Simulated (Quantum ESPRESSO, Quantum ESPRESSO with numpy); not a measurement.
# GaP under biaxial strain, [001] free, part 2 of 2

How do the gap, the valleys and the masses of GaP change in a film strained to its substrate, grown along [001]? The cell was relaxed beforehand at this level; its volume lies 4.4 % under that of the starting entry.

Quantum ESPRESSO 7.5; DFT PBEsol, scalar-relativistic, plane waves, GBRV ultrasoft pseudopotentials.

So far, gap (eV): step 4 (band edges, strain +0 %) 0.687; step 6 (strain -0.005) 0.632; step 8 (strain 0.005) 0.739; step 10 (strain -0.01) 0.573; step 12 (strain 0.01) 0.788.

### 13. Cell, strain -1.5 %

The cell differs from the one that the last finished run ended in (a 6.705 → 6.737 Å, b 6.705 → 6.737 Å, c 6.705 → 6.737 Å, α 33.5 → 32.5°, β 33.5 → 32.5°, γ 33.5 → 32.5°).

relax.in reads:

```
&control
   calculation = 'relax'
   prefix = 'x'
   outdir = './tmp'
   pseudo_dir = './pseudo'
   tprnfor = .true.
   tstress = .true.
   forc_conv_thr = 1.5d-04
   etot_conv_thr = 1.0d-06
   nstep = 40
/
&system
   ibrav = 0
   nat = 4
   ntyp = 2
   ecutwfc = 45.0
   ecutrho = 270.0
   occupations = 'smearing'
   smearing = 'gaussian'
   degauss = 0.001
/
&electrons
   conv_thr = 1.0d-10
   mixing_beta = 0.7
   electron_maxstep = 100
/
&ions
/
ATOMIC_SPECIES
 Ga     69.7230  Ga.upf
 P      30.9738  P.upf
CELL_PARAMETERS angstrom
     1.884108851    1.087790591    6.376231226
    -1.884108851    1.087790591    6.376231226
     0.000000000   -2.175581666    6.376231140
ATOMIC_POSITIONS crystal
 Ga     0.435780414   0.435780414   0.435780414
 Ga     0.564219586   0.564219586   0.564219586
 P      0.057834394   0.057834394   0.057834394
 P      0.942165606   0.942165606   0.942165606
K_POINTS automatic
 6 6 6 0 0 0
```

On the command line:

```sh
> OMP_NUM_THREADS=1 mpirun -n 4 pw.x -nk 4 -in relax.in > relax.out
```

Elapsed: 2 min, on 4 MPI ranks of Arm Neoverse V2, shared host; peak memory 0.17 GiB; 7.9 min of CPU time.

With a free strain of +0.48 %, built into this cell, the stress on the free axis is gone.

### 14. Band edges, strain -1.5 %

bands.in reads:

```
&control
  verbosity = 'high'
   calculation = 'bands'
   prefix = 'x'
   outdir = './tmp'
   pseudo_dir = './pseudo'
/
&system
  nbnd = 34
   ibrav = 0
   nat = 4
   ntyp = 2
   ecutwfc = 45.0
   ecutrho = 270.0
   occupations = 'smearing'
   smearing = 'gaussian'
   degauss = 0.001
/
&electrons
  diago_full_acc = .true.
  diago_thr_init = 1.0d-9
   conv_thr = 1.0d-10
   mixing_beta = 0.7
   electron_maxstep = 100
/
ATOMIC_SPECIES
 Ga     69.7230  Ga.upf
 P      30.9738  P.upf
CELL_PARAMETERS angstrom
     1.884108851    1.087790591    6.376231226
    -1.884108851    1.087790591    6.376231226
     0.000000000   -2.175581666    6.376231140
ATOMIC_POSITIONS crystal
 Ga     0.436206948   0.436206948   0.436206948
 Ga     0.563793052   0.563793052   0.563793052
 P      0.057413285   0.057413285   0.057413285
 P      0.942586715   0.942586715   0.942586715
K_POINTS crystal
 159
   0.000000000  0.500000000  0.500000000 1
   0.011994610  0.488005391  0.500000000 1
   0.006925090  0.506925090  0.486149817 1
   0.040592349  0.540592349  0.540592348 1
   0.013378248  0.496415308  0.490206442 1
   0.003584692  0.486621752  0.509793558 1
   0.037184595  0.520221655  0.528703125 1
  -0.020221655  0.462815405  0.471296875 1
      [... 151 more points cut here ...]
```

On the command line:

```sh
> OMP_NUM_THREADS=1 mpirun -n 4 pw.x -nk 4 -in bands.in > bands.out
```

The job ended after 1.8 min (4 MPI ranks; peak memory 0.17 GiB).

Principal masses from central differences at 0.008 and 0.03 1/Å; none where several bands meet, where no mass tensor could be fitted or where the gap at the point is too small for a parabola; 0.04 and 0.08 1/Å away from Γ, extrapolated to zero step, since the plane-wave count jumps with k. Band extrema:

```
      band  point       k1       k2       k3  valleys in the zone  degeneracy  E - E_VBM (eV)  direct gap there (eV)  m1 (m_e)  m2 (m_e)  m3 (m_e)  DOS mass of one valley (m_e)  conductivity mass (m_e)  non-parabolicity (1/eV)
conduction      F        0      0.5      0.5                    3           1          0.5102                  1.276     0.157     0.353     0.396                          0.28                    0.256                        -
conduction    Γ-T  -0.0631  -0.0631  -0.0631                    2           1           1.332                  1.343     0.155     0.155      5.78                         0.518                     0.23                        -
   valence      Γ        0        0        0                    1           2               0                  1.333         -         -         -                             -                        -                        -
```

The gap is 0.510 eV, -177 meV against the first member of the series.

### 15. Cell, strain +1.5 %

The cell differs from the one that the last finished run ended in (a 6.737 → 6.699 Å, b 6.737 → 6.699 Å, c 6.737 → 6.699 Å, α 32.5 → 33.7°, β 32.5 → 33.7°, γ 32.5 → 33.7°).

relax.in: that of step 13 with these lines changed.

```diff
@@ -32,5 +32,5 @@
 CELL_PARAMETERS angstrom
-     1.884108851    1.087790591    6.376231226
-    -1.884108851    1.087790591    6.376231226
-     0.000000000   -2.175581666    6.376231140
+     1.941492877    1.120921269    6.312948134
+    -1.941492877    1.120921269    6.312948134
+     0.000000000   -2.241843036    6.312948049
 ATOMIC_POSITIONS crystal
```

On the command line:

```sh
> OMP_NUM_THREADS=1 mpirun -n 4 pw.x -nk 4 -in relax.in > relax.out
```

Elapsed: 2 min, on 4 MPI ranks; peak memory 0.17 GiB.

With a free strain of -0.52 %, built into this cell, the stress on the free axis is gone.

### 16. Band edges, strain +1.5 %

bands.in reads:

```
&control
  verbosity = 'high'
   calculation = 'bands'
   prefix = 'x'
   outdir = './tmp'
   pseudo_dir = './pseudo'
/
&system
  nbnd = 34
   ibrav = 0
   nat = 4
   ntyp = 2
   ecutwfc = 45.0
   ecutrho = 270.0
   occupations = 'smearing'
   smearing = 'gaussian'
   degauss = 0.001
/
&electrons
  diago_full_acc = .true.
  diago_thr_init = 1.0d-9
   conv_thr = 1.0d-10
   mixing_beta = 0.7
   electron_maxstep = 100
/
ATOMIC_SPECIES
 Ga     69.7230  Ga.upf
 P      30.9738  P.upf
CELL_PARAMETERS angstrom
     1.941492877    1.120921269    6.312948134
    -1.941492877    1.120921269    6.312948134
     0.000000000   -2.241843036    6.312948049
ATOMIC_POSITIONS crystal
 Ga     0.435391594   0.435391594   0.435391594
 Ga     0.564608406   0.564608406   0.564608406
 P      0.058244633   0.058244633   0.058244633
 P      0.941755367   0.941755367   0.941755367
K_POINTS crystal
 159
   0.000000000  0.500000000  0.500000000 1
   0.012359928  0.487640072  0.500000000 1
   0.007136006  0.507136006  0.485727984 1
   0.040189476  0.540189476  0.540189475 1
   0.013785707  0.496306130  0.489908161 1
   0.003693870  0.486214293  0.510091839 1
   0.037158040  0.519678462  0.528418251 1
  -0.019678462  0.462841960  0.471581749 1
      [... 151 more points cut here ...]
```

On the command line:

```sh
> OMP_NUM_THREADS=1 mpirun -n 4 pw.x -nk 4 -in bands.in > bands.out
```

Run time: 2 min. Hardware: 4 MPI ranks; peak memory 0.17 GiB.

Principal masses from central differences at 0.008 and 0.03 1/Å; none where several bands meet, where no mass tensor could be fitted or where the gap at the point is too small for a parabola; 0.04 and 0.08 1/Å away from Γ, extrapolated to zero step, since the plane-wave count jumps with k. Band extrema:

```
      band  point       k1       k2       k3  valleys in the zone  degeneracy  E - E_VBM (eV)  direct gap there (eV)  m1 (m_e)  m2 (m_e)  m3 (m_e)  DOS mass of one valley (m_e)  conductivity mass (m_e)  non-parabolicity (1/eV)
conduction      F        0      0.5      0.5                    3           1           0.833                  1.238       0.2     0.291     0.497                         0.307                    0.287                        -
conduction    Γ-T  -0.1444  -0.1444  -0.1444                    2           1          0.9383                 0.9934     0.148     0.148      2.65                         0.387                    0.216                        -
   valence      Γ        0        0        0                    1           2               0                  0.966         -         -         -                             -                        -                        -
```

The gap is 0.833 eV, +146 meV against the first member of the series.

### 17. The series

This step: DFT PBEsol, scalar-relativistic, plane waves, GBRV ultrasoft pseudopotentials (Quantum ESPRESSO with numpy post-processing).

In-plane strain imposed, axis 001 free; members that ran out of time are missing. Series, by row:

```
imposed strain  strain of the first free axis  strain of the second free axis  pressure (GPa)  volume (Å³/atom)  gap (eV)  VBM             CBM  electron conductivity mass (m_e)  hole conductivity mass (m_e)  next valence level below the top (eV)  next conduction valley above the bottom (eV)
        -0.015                        0.00482                               -            1.98              19.6    0.5102    Γ   F (0,0.5,0.5)                             0.256                         0.447                                      -                                        0.8219
         -0.01                        0.00304                               -            1.28             19.77     0.573    Γ   F (0,0.5,0.5)                             0.259                         0.452                                      -                                        0.6928
        -0.005                        0.00134                               -             0.6             19.93    0.6321    Γ   F (0,0.5,0.5)                             0.263                         0.459                                      -                                        0.5676
             0                       -3.50e-4                               -           -0.05              20.1    0.6868    Γ  F (0,-0.5,0.5)                             0.267                         0.469                                      -                                        0.4472
         0.005                       -0.00201                               -           -0.67             20.27    0.7389    Γ   F (0,0.5,0.5)                             0.272                          0.48                                      -                                        0.3299
          0.01                       -0.00359                               -           -1.27             20.44    0.7878    Γ   F (0,0.5,0.5)                             0.279                         0.496                                      -                                        0.2154
         0.015                       -0.00515                               -           -1.83             20.61     0.833    Γ   F (0,0.5,0.5)                             0.287                         0.514                                 0.0821                                        0.1053
```

### 18. Cell, strain -2 %

A run of this session that gave no result, listed at the end.

This step: DFT PBEsol, scalar-relativistic, plane waves, GBRV ultrasoft pseudopotentials (Quantum ESPRESSO 7.5).

The cell differs from the one that the last finished run ended in (a 6.699 → 6.746 Å, b 6.699 → 6.746 Å, c 6.699 → 6.746 Å, α 33.7 → 32.3°, β 33.7 → 32.3°, γ 33.7 → 32.3°).

relax.in: that of step 15 with these lines changed.

```diff
@@ -32,5 +32,5 @@
 CELL_PARAMETERS angstrom
-     1.941492877    1.120921269    6.312948134
-    -1.941492877    1.120921269    6.312948134
-     0.000000000   -2.241843036    6.312948049
+     1.874544847    1.082268811    6.389204824
+    -1.874544847    1.082268811    6.389204824
+     0.000000000   -2.164538104    6.389204738
 ATOMIC_POSITIONS crystal
```

On the command line:

```sh
> OMP_NUM_THREADS=1 mpirun -n 4 pw.x -nk 4 -in relax.in > relax.out
```

Run time: 2.1 min. Hardware: 4 MPI ranks; peak memory 0.17 GiB.

The run was cut off at the time limit before the relaxation met all its tests.

### 19. Cell, strain +2 %

The cell differs from the one that the last finished run ended in (α 33.7 → 33.9°, β 33.7 → 33.9°, γ 33.7 → 33.9°; other edges change by under 0.2 %).

relax.in: that of step 18 with these lines changed.

```diff
@@ -32,5 +32,5 @@
 CELL_PARAMETERS angstrom
-     1.874544847    1.082268811    6.389204824
-    -1.874544847    1.082268811    6.389204824
-     0.000000000   -2.164538104    6.389204738
+     1.951056881    1.126443048    6.302054321
+    -1.951056881    1.126443048    6.302054321
+     0.000000000   -2.252886598    6.302054236
 ATOMIC_POSITIONS crystal
```

The job ended after 1.8 min (4 MPI ranks; peak memory 0.17 GiB).

The run was cut off at the time limit before the relaxation met all its tests.

### 20. Summary of results

```
strain -1.5 % : gap 0.510 eV, electron conductivity mass 0.256 mₑ
strain -1 %   : gap 0.573 eV, electron conductivity mass 0.259 mₑ
strain -0.5 % : gap 0.632 eV, electron conductivity mass 0.263 mₑ
strain +0 %   : gap 0.687 eV, electron conductivity mass 0.267 mₑ
strain +0.5 % : gap 0.739 eV, electron conductivity mass 0.272 mₑ
strain +1 %   : gap 0.788 eV, electron conductivity mass 0.279 mₑ
strain +1.5 % : gap 0.833 eV, electron conductivity mass 0.287 mₑ
```

What this shows: Under compression the gap changes by -118 meV for each per cent of compression (line through 4 points, worst residual 2 meV). Under tension the gap changes by +98 meV for each per cent of tension (line through 4 points, worst residual 2 meV). At small strain the free axis responds with -0.33 times the imposed strain, which is −2C13/C33 for this axis. The structure type is kept, and no dislocations or phase changes relieve the strain. Valleys keep the names that they have in the unstrained crystal. The electron mass in the table averages three directions; which valleys are lowest decides the masses in and across the plane. Masses in the series are curvatures where the edge is a single band and thermal averages where it is degenerate or crowded, so they are not all alike in kind. Semilocal functionals usually give gaps that are too small, and light masses that are too light along with them. Spin–orbit coupling is left out, which can shift and split bands of the heavier elements.

[Launcher and loader lines and one remark on files are left out of these logs.]

[Logs are printed without paths, hosts, clocks, repeated set-up lines and the standing remarks that a program may print on its own settings, such as how far it seeks lower states.]

[Hosts, paths, dates, database ids (printed as entryN), source tags and the programs' standing remarks are cut or masked in the printed files.]
